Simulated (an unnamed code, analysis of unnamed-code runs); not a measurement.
**The vacancy V_F in ScOF (P2_1/c) at charge 0**

Aim: the structure, spin and electronic states of V_F in ScOF (P2_1/c) with charge 0. The model is a cell of 48 host atoms with 1 F taken out.

Method: plane-wave PAW DFT, r2SCAN; relaxation and single points of a defect supercell, in the unnamed code.

## (1) The starting structure

The cell holds 47 atoms: 16 Sc, 16 O and 15 F. Cell: a = 9.479 Å, b = 8.448 Å, c = 9.479 Å, α = 109.8°, β = 114.3°, γ = 108.8°. It derives from ScOF (space group P2_1/c). Nearest the centre at fractional (0.493, 0.801, 0.635): Sc11 at 2.13 Å, Sc14 at 2.19 Å, Sc1 at 2.27 Å, O21 at 2.56 Å, F43 at 2.58 Å, F45 at 2.74 Å, F46 at 2.74 Å, F37 at 2.77 Å.

Screening for the image-charge correction: ε∞ = principal values (3.32, 3.97, 4.06), ε0 = principal values (9.11, 14.46, 15.47), from a response run on this crystal (DFPT, PBEsol) at that run's own cell.

The cell's shortest repeat is 8.4 Å.

The run is spin-polarised, with the moment locked to 1 μB.

## (2) Relaxing the atoms, r2SCAN

Each atom starts 0.08 Å or so off its site in a random direction. Forces are taken at the zone centre alone. The electron count is odd, so at least one spin is unpaired; this run locks the moment at 1 μB.

q0_M1.relax_smeared/input.yaml

```yaml
crystal:
  lattice:
    - [-6.06406845, 5.14493176, 5.15802667]
    - [4.2741827, -5.14493176, 5.16083911]
    - [6.06406845, 5.14493176, -5.15802667]
  atoms:
    - { symbol: Sc, position: [0.38010916, 0.48977511, 0.58218967] }
    - { symbol: Sc, position: [0.38010916, 0.98977511, 0.08218967] }
    - { symbol: Sc, position: [0.88010916, 0.48977511, 0.08218967] }
    - { symbol: Sc, position: [0.88010916, 0.98977511, 0.58218967] }
    - { symbol: Sc, position: [0.09241456, 0.26022489, 0.14033405] }
    - { symbol: Sc, position: [0.09241456, 0.76022489, 0.64033405] }
    - { symbol: Sc, position: [0.59241456, 0.26022489, 0.64033405] }
    - { symbol: Sc, position: [0.59241456, 0.76022489, 0.14033405] }
    - { symbol: Sc, position: [0.11989084, 0.01022489, 0.41781033] }
    - { symbol: Sc, position: [0.11989084, 0.51022489, 0.91781033] }
    - { symbol: Sc, position: [0.61989084, 0.01022489, 0.91781033] }
    - { symbol: Sc, position: [0.61989084, 0.51022489, 0.41781033] }
    - { symbol: Sc, position: [0.40758544, 0.23977511, 0.85966595] }
    - { symbol: Sc, position: [0.40758544, 0.73977511, 0.35966595] }
    - { symbol: Sc, position: [0.90758544, 0.23977511, 0.35966595] }
    - { symbol: Sc, position: [0.90758544, 0.73977511, 0.85966595] }
    - { symbol: O, position: [0.37926122, 0.27820185, 0.64515128] }
    - { symbol: O, position: [0.37926122, 0.77820185, 0.14515128] }
    - { symbol: O, position: [0.87926122, 0.27820185, 0.14515128] }
    - { symbol: O, position: [0.87926122, 0.77820185, 0.64515128] }
    - { symbol: O, position: [0.36694944, 0.47179815, 0.35105937] }
    - { symbol: O, position: [0.36694944, 0.97179815, 0.85105937] }
    - { symbol: O, position: [0.86694944, 0.47179815, 0.85105937] }
    - { symbol: O, position: [0.86694944, 0.97179815, 0.35105937] }
    - { symbol: O, position: [0.12073878, 0.22179815, 0.35484872] }
    - { symbol: O, position: [0.12073878, 0.72179815, 0.85484872] }
    - { symbol: O, position: [0.62073878, 0.22179815, 0.85484872] }
    - { symbol: O, position: [0.62073878, 0.72179815, 0.35484872] }
    - { symbol: O, position: [0.13305056, 0.02820185, 0.64894063] }
    - { symbol: O, position: [0.13305056, 0.52820185, 0.14894063] }
    - { symbol: O, position: [0.63305056, 0.02820185, 0.14894063] }
    - { symbol: O, position: [0.63305056, 0.52820185, 0.64894063] }
    - { symbol: F, position: [0.49334763, 0.30089879, 0.13486309] }
    - { symbol: F, position: [0.49334763, 0.80089879, 0.63486309] }
    - { symbol: F, position: [0.99334763, 0.30089879, 0.63486309] }
    - { symbol: F, position: [0.99334763, 0.80089879, 0.13486309] }
    - { symbol: F, position: [0.3339643, 0.44910121, 0.94244884] }
    - { symbol: F, position: [0.3339643, 0.94910121, 0.44244884] }
    - { symbol: F, position: [0.8339643, 0.44910121, 0.44244884] }
    - { symbol: F, position: [0.8339643, 0.94910121, 0.94244884] }
    - { symbol: F, position: [0.00665237, 0.19910121, 0.86513691] }
    - { symbol: F, position: [0.00665237, 0.69910121, 0.36513691] }
    - { symbol: F, position: [0.50665237, 0.19910121, 0.36513691] }
    - { symbol: F, position: [0.50665237, 0.69910121, 0.86513691] }
    - { symbol: F, position: [0.1660357, 0.05089879, 0.05755116] }
    - { symbol: F, position: [0.1660357, 0.55089879, 0.55755116] }
    - { symbol: F, position: [0.6660357, 0.05089879, 0.55755116] }
    - { symbol: F, position: [0.6660357, 0.55089879, 0.05755116] }
  supercell: [1, 1, 1]
  defects: [{ vacancy: 33 }]
basis:
  ecutwfc: 500
  xc_grid: 2
hamiltonian:
  xc: r2scan
kpoints:
  mp_grid: { grid: [1, 1, 1] }
magnetization:
  spin_polarized: true
  initial_magnetization: 1
  spin_locking: { lock_magnetization: hard }
scf:
  occupations: { method: fermi_dirac, width: 0.01 }
  max_iter: 60
output:
  forces: true
  charged_corrections:
    epsilon: [[3.33, 0.0, -0.09], [0.0, 4.06, 0.0], [-0.09, 0.0, 3.96]]
    static_epsilon: [[9.23, 0.0, -0.78], [0.0, 15.47, 0.0], [-0.78, 0.0, 14.34]]
relax:
  f_tol: 0.01
  max_steps: 80
  random_displacement: { amplitude: 0.08, seed: 8 }
checkpoint:
  write: "../q0_M1.relax_smeared.run"
  compress: false
  write_wavefunctions: true
  write_every: 100000
```

Launch:

```sh
dft run input.yaml --threads 4 --pin off --max-ram 7536MiB --backend cpu --events-out ev --progress --plain --runs-dir out
```

Numbers of over 12 decimals in the logs are rounded to 6 here.

The program printed:

```text
[... repeated set-up lines and file paths are left out, and long positions are rounded to six places ...]
Warning: This run holds its total moment fixed (magnetization.spin_locking.lock_magnetization: hard) and mixes its density by anderson or broyden (scf.mixing.algorithm, typed or taken by auto). [...]
Engine: dft, x86_64-unknown-linux-gnu
Pseudopotentials: kind: paw
Pseudopotential: Sc, paw, valence charge 11, recommended cutoff 500 eV (meta_gga), Sc.paw
Pseudopotential: O, paw, valence charge 6, recommended cutoff 500 eV (meta_gga), O.paw
Pseudopotential: F, paw, valence charge 7, recommended cutoff 500 eV (meta_gga), F.paw
Functional definition: r2SCAN
  parameter k0 = 0.174
  parameter k1 = 0.065
  parameter a1 = 4.9479
  exchange = r2scan_x(k0 = k0, k1 = k1, a1 = a1)
  correlation = r2scan_c
Crystal: 47 atoms, lattice volume = 548.882 Å³
Basis set: ecut = 500 eV, 13947 PW (Γ), exchange–correlation on 144×128×144 points (8 copies of the dense FFT grid, shifted against one another)
Bands: 236, of which v1, the nominal top of the filled ones, is band 189 counted from 1 (188 counted from 0)
Symmetry: 1 space group operations
k-points: 1
Non-local potential: Sc, projectors of the file, l = 0: 3, l = 1: 2, l = 2: 3, l = 3: 1
Non-local potential: O, projectors of the file, l = 0: 2, l = 1: 2, l = 2: 1
Non-local potential: F, projectors of the file, l = 0: 2, l = 1: 2, l = 2: 1
PAW form: soft (Blöchl's): semilocal exchange-correlation on the pseudo side does not see the compensation charge
PAW frozen core: Sc, regenerated for the run's functional (the file was generated under x = pbe(κ = 0.804, μ = 0.219515), c = pbe(β = 0.066725))
PAW frozen core: O, regenerated for the run's functional (the file was generated under x = pbe(κ = 0.804, μ = 0.219515), c = pbe(β = 0.066725))
PAW frozen core: F, regenerated for the run's functional (the file was generated under x = pbe(κ = 0.804, μ = 0.219515), c = pbe(β = 0.066725))
PAW one-centre angular grid: Sc, 590 points (default); XC on 160 Gauss nodes
PAW one-centre angular grid: O, 302 points (default); XC on 160 Gauss nodes
PAW one-centre angular grid: F, 302 points (default); XC on 160 Gauss nodes
Initial density: superposition of atomic densities (chi_scale 0.1, normalization cell, long waves kept (reshape's long-wave potential 0.35 eV rms))
Starting moments: Σ|m| = 1 μB on 47 of 47 sites
Initial wavefunctions: pseudopotential atomic-orbital guess
Functional: x = r2scan, c = r2scan; τ floored in thin density (d = 2e-4 eV/Å³)
SCF iter   1: F=—  HF=-55556.242960 eV  |F-HF|=—  |Δ(HF+E_count)|=         —  Δρ=9.61e-2 (↑9.61e-2 ↓9.47e-2)  dr2=2.60e2  dr2_τ=1.97e0  dr2_m=7.35e-2  M=1.000 μB ∫|m|=1.071 μB  β_m=1.00  ethr=3.10e-3  ⟨swp⟩=6.0  Hψ=1566  notcnv=0  defer=52
preconditioner: auto → Resta (q_TF=auto, 2.563 Å⁻¹)  ε∞=6.3  [insulator: Δε(μ)=0.637 eV  Ē_g=10.805 eV  σ=0.010 eV  W_gap=1.00  n_scr=154 (ndim 8)  ℏωp=24.9 eV  f_vac=0.000  D(μ)=0.00/eV (n_scr^D=0)  ε∞_Penn≈6.3]
spin=Collinear: Resta preconditioning applied to the charge; magnetization (m = ρ↑ − ρ↓) channel mixes plain (no charge-response kernel on spin).
SCF iter   2: F=—  HF=-55558.538636 eV  |F-HF|=—  |Δ(HF+E_count)|=    2.30e0  Δρ=3.31e-2 (↑3.29e-2 ↓3.31e-2)  dr2=6.26e1  dr2_τ=4.74e-1  dr2_m=6.21e-3  M=1.000 μB ∫|m|=1.104 μB  β_m=1.00  ethr=3.10e-3  ⟨swp⟩=4.0  Hψ=1004  notcnv=0  defer=84  κ⁻¹=1.0e0(r=1)
SCF iter   3: F=—  HF=-55579.596055 eV  |F-HF|=—  |Δ(HF+E_count)|=    2.11e1  Δρ=2.01e-2 (↑2.00e-2 ↓2.01e-2)  dr2=2.05e1  dr2_τ=9.47e-2  dr2_m=1.89e-3  M=1.000 μB ∫|m|=1.101 μB  β_m=1.00  ethr=3.10e-3  ⟨swp⟩=3.5  Hψ=779  notcnv=0  defer=85  κ⁻¹=3.5e-2(r=2)
SCF iter   4: F=—  HF=-55593.895510 eV  |F-HF|=—  |Δ(HF+E_count)|=    1.43e1  Δρ=1.40e-2 (↑1.40e-2 ↓1.40e-2)  dr2=5.80e0  dr2_τ=8.15e-2  dr2_m=8.25e-4  M=1.000 μB ∫|m|=1.065 μB  β_m=1.00  ethr=3.10e-3  ⟨swp⟩=3.0  Hψ=660  notcnv=0  defer=85  κ⁻¹=1.1e-2(r=3)
SCF iter   5: F=—  HF=-55593.387784 eV  |F-HF|=—  |Δ(HF+E_count)|=   5.08e-1  Δρ=7.98e-3 (↑7.89e-3 ↓7.98e-3)  dr2=1.11e0  dr2_τ=2.44e-2  dr2_m=2.66e-4  M=1.000 μB ∫|m|=1.040 μB  β_m=1.00  ethr=1.54e-3  ⟨swp⟩=3.0  Hψ=805  notcnv=0  defer=85  κ⁻¹=1.4e-3(r=4)
SCF iter   6: F=—  HF=-55594.791601 eV  |F-HF|=—  |Δ(HF+E_count)|=    1.40e0  Δρ=3.22e-3 (↑3.22e-3 ↓3.20e-3)  dr2=1.70e-1  dr2_τ=4.36e-3  dr2_m=1.62e-4  M=1.000 μB ∫|m|=1.043 μB  β_m=1.00  ethr=2.95e-4  ⟨swp⟩=4.5  Hψ=713  notcnv=0  defer=85  κ⁻¹=3.7e-4(r=5)
SCF iter   7: F=—  HF=-55595.078053 eV  |F-HF|=—  |Δ(HF+E_count)|=         —  Δρ=2.03e-3 (↑2.01e-3 ↓2.03e-3)  dr2=5.41e-2  dr2_τ=1.31e-3  dr2_m=1.97e-5  M=1.000 μB ∫|m|=1.038 μB  β_m=1.00  ethr=4.51e-5  ⟨swp⟩=4.5  Hψ=670  notcnv=0  defer=85
Mixer restart at iter 7: flushing history
SCF iter   8: F=—  HF=-55595.140922 eV  |F-HF|=—  |Δ(HF+E_count)|=   6.29e-2  Δρ=1.53e-3 (↑1.53e-3 ↓1.53e-3)  dr2=3.65e-2  dr2_τ=7.48e-4  dr2_m=3.33e-6  M=1.000 μB ∫|m|=1.038 μB  β_m=1.00  ethr=1.43e-5  ⟨swp⟩=2.0  Hψ=483  notcnv=0  defer=85  κ⁻¹=1.0e0(r=1)
SCF iter   9: F=—  HF=-55595.213236 eV  |F-HF|=—  |Δ(HF+E_count)|=   7.23e-2  Δρ=4.08e-4 (↑4.07e-4 ↓4.08e-4)  dr2=4.96e-3  dr2_τ=4.42e-5  dr2_m=5.43e-6  M=1.000 μB ∫|m|=1.038 μB  β_m=1.00  ethr=9.68e-6  ⟨swp⟩=4.5  Hψ=743  notcnv=0  defer=85  κ⁻¹=1.2e-2(r=2)
SCF iter  10: F=—  HF=-55595.209862 eV  |F-HF|=—  |Δ(HF+E_count)|=   3.37e-3  Δρ=2.60e-4 (↑2.57e-4 ↓2.60e-4)  dr2=1.47e-3  dr2_τ=1.90e-5  dr2_m=4.82e-7  M=1.000 μB ∫|m|=1.039 μB  β_m=1.00  ethr=1.32e-6  ⟨swp⟩=2.0  Hψ=692  notcnv=0  defer=85  κ⁻¹=2.3e-3(r=3)
SCF iter  11: F=—  HF=-55595.213781 eV  |F-HF|=—  |Δ(HF+E_count)|=   3.92e-3  Δρ=1.54e-4 (↑1.54e-4 ↓1.52e-4)  dr2=7.23e-4  dr2_τ=6.27e-6  dr2_m=1.92e-7  M=1.000 μB ∫|m|=1.038 μB  β_m=1.00  ethr=3.91e-7  ⟨swp⟩=2.0  Hψ=483  notcnv=0  defer=85  κ⁻¹=2.0e-3(r=4)
SCF iter  12: F=—  HF=-55595.215404 eV  |F-HF|=—  |Δ(HF+E_count)|=   1.62e-3  Δρ=7.35e-5 (↑6.87e-5 ↓7.35e-5)  dr2=1.08e-4  dr2_τ=1.43e-6  dr2_m=5.22e-7  M=1.000 μB ∫|m|=1.037 μB  β_m=1.00  ethr=1.92e-7  ⟨swp⟩=3.0  Hψ=859  notcnv=0  defer=85  κ⁻¹=2.4e-4(r=5)
SCF iter  13: F=—  HF=-55595.215439 eV  |F-HF|=—  |Δ(HF+E_count)|=   3.52e-5  Δρ=4.54e-5 (↑4.54e-5 ↓4.34e-5)  dr2=3.20e-5  dr2_τ=6.08e-7  dr2_m=8.32e-8  M=1.000 μB ∫|m|=1.038 μB  β_m=1.00  ethr=2.87e-8  ⟨swp⟩=2.5  Hψ=660  notcnv=0  defer=85  κ⁻¹=1.3e-4(r=6)
SCF iter  14: F=—  HF=-55595.215481 eV  |F-HF|=—  |Δ(HF+E_count)|=   4.18e-5  Δρ=1.30e-5 (↑1.30e-5 ↓1.18e-5)  dr2=2.63e-6  dr2_τ=6.42e-8  dr2_m=7.51e-8  M=1.000 μB ∫|m|=1.038 μB  β_m=1.00  ethr=8.49e-9  ⟨swp⟩=2.0  Hψ=683  notcnv=0  defer=85  κ⁻¹=3.8e-5(r=7)
[...]
relax step   4: F+E_penalty+E_count = -55597.25392751 eV  Δ(F+E_penalty+E_count) = -5.646e-3 eV  max|allowed force component| = 4.137e-2 eV/Å  Δτ_max = 0.0297 Å  (10 SCF iters, dr2 threshold 4.27e-7 eV, accepted)
relax step   5: F+E_penalty+E_count = -55597.25473003 eV  Δ(F+E_penalty+E_count) = -8.025e-4 eV  max|allowed force component| = 1.724e-2 eV/Å  Δτ_max = 0.0188 Å  (10 SCF iters, dr2 threshold 1.07e-7 eV, accepted)
SCF iter   1: F=—  HF=-55597.253273 eV  |F-HF|=—  |Δ(HF+E_count)|=         —  Δρ=1.60e-4 (↑1.60e-4 ↓1.55e-4)  dr2=2.60e-4  dr2_τ=1.56e-3  dr2_m=1.42e-6  M=1.000 μB ∫|m|=1.039 μB  β_m=1.00  ethr=7.01e-7  ⟨swp⟩=4.0  Hψ=1032  notcnv=0  defer=82
SCF iter   2: F=—  HF=-55597.254961 eV  |F-HF|=—  |Δ(HF+E_count)|=   1.69e-3  Δρ=9.35e-5 (↑9.35e-5 ↓9.33e-5)  dr2=1.04e-4  dr2_τ=2.98e-6  dr2_m=3.07e-8  M=1.000 μB ∫|m|=1.039 μB  β_m=1.00  ethr=6.90e-8  ⟨swp⟩=2.0  Hψ=895  notcnv=0  defer=82  κ⁻¹=1.0e0(r=1)
SCF iter   3: F=—  HF=-55597.254951 eV  |F-HF|=—  |Δ(HF+E_count)|=   9.60e-6  Δρ=5.05e-5 (↑5.02e-5 ↓5.05e-5)  dr2=3.38e-5  dr2_τ=8.50e-7  dr2_m=5.00e-9  M=1.000 μB ∫|m|=1.039 μB  β_m=1.00  ethr=2.77e-8  ⟨swp⟩=2.0  Hψ=556  notcnv=0  defer=82  κ⁻¹=1.3e-2(r=2)
SCF iter   4: F=—  HF=-55597.254951 eV  |F-HF|=—  |Δ(HF+E_count)|=   2.85e-7  Δρ=1.47e-5 (↑1.42e-5 ↓1.47e-5)  dr2=2.86e-6  dr2_τ=7.06e-8  dr2_m=5.80e-9  M=1.000 μB ∫|m|=1.039 μB  β_m=1.00  ethr=8.95e-9  ⟨swp⟩=2.0  Hψ=722  notcnv=0  defer=82  κ⁻¹=2.5e-4(r=3)
SCF iter   5: F=—  HF=-55597.254951 eV  |F-HF|=—  |Δ(HF+E_count)|=   3.56e-7  Δρ=7.19e-6 (↑7.19e-6 ↓7.02e-6)  dr2=7.66e-7  dr2_τ=1.34e-8  dr2_m=1.57e-9  M=1.000 μB ∫|m|=1.039 μB  β_m=1.00  ethr=7.59e-10  ⟨swp⟩=3.0  Hψ=731  notcnv=0  defer=82  κ⁻¹=9.9e-5(r=4)
SCF iter   6: F=—  HF=-55597.254951 eV  |F-HF|=—  |Δ(HF+E_count)|=   9.46e-8  Δρ=2.77e-6 (↑2.69e-6 ↓2.77e-6)  dr2=1.23e-7  dr2_τ=2.58e-9  dr2_m=4.34e-10  M=1.000 μB ∫|m|=1.039 μB  β_m=1.00  ethr=2.03e-10  ⟨swp⟩=2.5  Hψ=816  notcnv=0  defer=82  κ⁻¹=2.0e-5(r=5)
SCF iter   7: F=—  HF=-55597.254952 eV  |F-HF|=—  |Δ(HF+E_count)|=   7.74e-8  Δρ=1.51e-6 (↑1.51e-6 ↓1.46e-6)  dr2=3.21e-8  dr2_τ=6.88e-10  dr2_m=1.68e-10  M=1.000 μB ∫|m|=1.039 μB  β_m=1.00  ethr=3.25e-11  ⟨swp⟩=2.0  Hψ=715  notcnv=0  defer=82  κ⁻¹=3.4e-6(r=6)
SCF iter   8: F=-55597.254952 eV  HF=-55597.254952 eV  |F-HF|=9.47e-9  |Δ(HF+E_count)|=   3.88e-8  Δρ=8.91e-7 (↑8.91e-7 ↓8.49e-7)  dr2=2.13e-8  dr2_τ=1.79e-10  dr2_m=2.26e-11  M=1.000 μB ∫|m|=1.039 μB  ethr=8.51e-12  ⟨swp⟩=2.0  Hψ=1207  notcnv=0
SCF 6 converged in 8 iterations: F = -55597.254952 eV  dr2 = 2.13e-8
relax step   6: F+E_penalty+E_count = -55597.25495160 eV  Δ(F+E_penalty+E_count) = -2.216e-4 eV  max|allowed force component| = 1.757e-3 eV/Å  Δτ_max = 0.0068 Å  (8 SCF iters, accepted)
NSCF: frozen V_eff on 1 k-points
the band table was solved once a step of the walk had ended and its energy, with any forces and stress, was formed, with the checks that follow a solve (1930 applications of the Hamiltonian). They found nothing against the state; [...]
iter 1 solved again at ethr=3.73e-12 eV; its pass at ethr=3.10e-3 eV (dr2=1.41e-8 eV) is discarded
SCF iter   1: F=—  HF=-55597.254952 eV  |F-HF|=—  |Δ(HF+E_count)|=         —  Δρ=7.70e-7 (↑7.70e-7 ↓7.55e-7)  dr2=1.27e-8  dr2_τ=1.67e-10  dr2_m=1.44e-11  M=1.000 μB ∫|m|=1.039 μB  β_m=1.00  ethr=3.73e-12  ⟨swp⟩=2.5  Hψ=1524  notcnv=0
SCF iter   2: F=-55597.254952 eV  HF=-55597.254952 eV  |F-HF|=6.71e-9  |Δ(HF+E_count)|=   6.02e-9  Δρ=7.00e-7 (↑7.00e-7 ↓6.69e-7)  dr2=1.46e-8  dr2_τ=1.29e-10  dr2_m=1.20e-11  M=1.000 μB ∫|m|=1.039 μB  ethr=3.37e-12  ⟨swp⟩=1.0  Hψ=1172  notcnv=0
SCF 7 converged in 2 iterations: F = -55597.254952 eV  dr2 = 1.46e-8
NSCF: frozen V_eff on 1 k-points
the band table was solved once a step of the walk had ended and its energy, with any forces and stress, was formed, with the checks that follow a solve (1482 applications of the Hamiltonian). They found nothing against the state; [...]
SCF converged after 2 iterations
Stability not checked: this state was not tested for a lower state beside it, because the mixer in use, unlike msr1, does not test its closes by its own steps (another_mixer; see scf.mixing.algorithm and scf.lower_state_search)
Magnetization: 1.0000 μB (189.0000 up, 188.0000 down)
Absolute magnetization: 1.0413 μB (∫|ρ↑−ρ↓|, with the PAW one-centre terms)
Spin contamination: 0.0011 ħ² per cell (⟨S²⟩ above its minimum at these occupations)
Per-site moments (μB) at R_I (Å): [(0.063509, 0.851701), (0.00205421, 0.850059), (0.000567714, 0.851656), [... 44 left out ...]
Free energy (F): -55597.254952 eV
Harris-Foulkes:  -55597.254952 eV  (|F-HF|=6.71e-9)
Internal energy: -55597.254952 eV  (E = F + TS)
E sigma→0 (E₀):  -55597.254952 eV
Fermi energy:    11.098981 (↑ 11.268859, ↓ 9.347026) eV
--- Per-component energies (eV) ---
  E_band       = -3258.978209
  E_kinetic    = 10188.220770
  E_local      = -26476.901707  (includes V_loc(G=0)·N_el)
  E_nonlocal   = 3080.457700
  E_hartree    = 9436.562419
  E_xc         = -4018.526508
  E_vxc        = -5773.292903  (∫ρ·V_xc dr)
  E_paw        = -21008.522445  (= ΣΔE_a)
  E_vpaw       = -3539.223520  (= ΣTr[D̂ρ^β])
  E_aug_tail   = 0.031890  (compensation charges beyond the density's cutoff)
  E_vtau       = 388.605149  (kinetic-family band-sum trace: ∫τ·v_τ [+ j·A + Jᵃ·Aᵃ] dr)
  E_ewald      = -26793.779273
  E_core_change = -4.797798  (= ΣΔE_core)
  E_smearing   = -0.000000  (= −TS)
  E_closure    = 0.000000  (closes the sum)
  Σ components = -55597.254952   (vs F -55597.254952, Δ=0.00e0)
--- Forces (eV/Å), atoms counted from 1 ---
  atom   1  Sc    -0.00035261    -0.00063996     0.00055195
  atom   2  Sc    -0.00064346     0.00120751     0.00049989
  [... 8 atoms left out ...]
  atom  11  Sc     0.00033283     0.00038174    -0.00042979
  [... 2 atoms left out ...]
  atom  14  Sc    -0.00125582     0.00102758    -0.00091253
  [... 6 atoms left out ...]
  atom  21  O     -0.00110653    -0.00018591    -0.00018201
  [... 5 atoms left out ...]
  atom  27  O     -0.00012467    -0.00171469    -0.00021979
  [... 9 atoms left out ...]
  atom  37  F      0.00062980     0.00013326    -0.00009038
  [... 1 atom left out ...]
  atom  39  F     -0.00066258     0.00123787     0.00014032
  [... 3 atoms left out ...]
  atom  43  F      0.00061475     0.00003577    -0.00032072
  [... 1 atom left out ...]
  atom  45  F      0.00023514    -0.00028141    -0.00057997
  atom  46  F      0.00030062     0.00027490     0.00059396
  [... 1 atom left out ...]
  max |Σ_I F_I| component: 1.73e-3 eV/Å
--- Band table (eV) ---
  k-point 0 ↑: bands = ["-42.2026", "-42.1950", "-42.1795", "-42.1653", [... 228 left out ...] "13.8303", "13.8374", "13.9314", "13.9600"]
  k-point 0 ↓: bands = ["-42.1987", "-42.1910", "-42.1771", "-42.1636", [... 228 left out ...] "13.8619", "13.8954", "13.9943", "14.0171"]
--- Relaxed structure (6 steps of the walk, 6 accepted, 0 SCFs on fresh bases) ---
  F+E_penalty+E_count = -55597.25495160 eV   max|allowed force component| = 1.757e-3 eV/Å
  atoms:
    - { symbol: Sc, position: [0.379233, 0.487083, 0.583862] }
    - { symbol: Sc, position: [0.380312, 0.989817, 0.081785] }
    [... 8 atoms left out ...]
    - { symbol: Sc, position: [0.620710, 0.009553, 0.918610] }
    [... 2 atoms left out ...]
    - { symbol: Sc, position: [0.406784, 0.739057, 0.356378] }
    [... 6 atoms left out ...]
    - { symbol: O, position: [0.369072, 0.481479, 0.359479] }
    [... 5 atoms left out ...]
    - { symbol: O, position: [0.621245, 0.219549, 0.854159] }
    [... 9 atoms left out ...]
    - { symbol: F, position: [0.332886, 0.946707, 0.440004] }
    [... 1 atom left out ...]
    - { symbol: F, position: [0.833891, 0.949728, 0.939735] }
    [... 3 atoms left out ...]
    - { symbol: F, position: [0.508912, 0.702518, 0.863740] }
    [... 1 atom left out ...]
    - { symbol: F, position: [0.166869, 0.549614, 0.559124] }
    - { symbol: F, position: [0.664821, 0.046951, 0.559032] }
    [... 1 atom left out ...]
```

It took 1.7 min on 4 threads of Intel Xeon Platinum 8259CL at 2.50GHz (Skylake/Cascade Lake), shared host; peak memory 1.7 GiB.

The steps of the relaxation:

| step | energy less that of the first step (eV) | largest force component (eV/Å) |
| --- | --- | --- |
| 1 | 0.0000 | 2.5192 |
| 2 | -1.6198 | 0.9416 |
| 3 | -2.0328 | 0.0827 |
| 4 | -2.0384 | 0.0414 |
| 5 | -2.0392 | 0.0172 |
| 6 | -2.0395 | 0.0018 |

The atoms that moved most (Å, from the sites as typed, ahead of the random displacement, the mean shift of all atoms taken out):

```
atom      dx      dy      dz  length
 O21   0.084   0.002   0.020   0.087
 F43  -0.003  -0.016   0.039   0.042
 F36  -0.019  -0.024   0.026   0.040
 F33   0.025  -0.021  -0.021   0.039
 F46   0.004   0.019  -0.032   0.037
 Sc1   0.009   0.015  -0.024   0.030
 F40  -0.014   0.019   0.019   0.030
 F39  -0.009  -0.020   0.020   0.029
```

The largest force component ends at 0.0018 eV/Å, within the tolerance of 0.01 eV/Å. The energy fell by 2.04 eV, counted from the randomly displaced start.

Neighbours of the ideal centre at the end:

| atom | distance (Å) |
| --- | --- |
| Sc11 | 2.132 |
| Sc14 | 2.219 |
| Sc1 | 2.299 |
| O21 | 2.476 |
| F43 | 2.541 |
| F46 | 2.698 |
| F45 | 2.741 |
| F39 | 2.759 |
| F37 | 2.772 |

(Part 1 of 2 ends here.)

[Logs are printed without paths, hosts, clocks, repeated set-up lines and the standing remarks that a program may print on its own settings, such as how far it seeks lower states.]

[Hosts, paths, dates, database ids (printed as entryN), source tags and the programs' standing remarks are cut or masked in the printed files.]

[A defect's name tells the site on which it was built; relaxed atoms can leave that site.]

[For some hosts the program warned that the k-mesh of the response run may be too coarse for force constants and the static dielectric constant; such warnings are not shown here.]
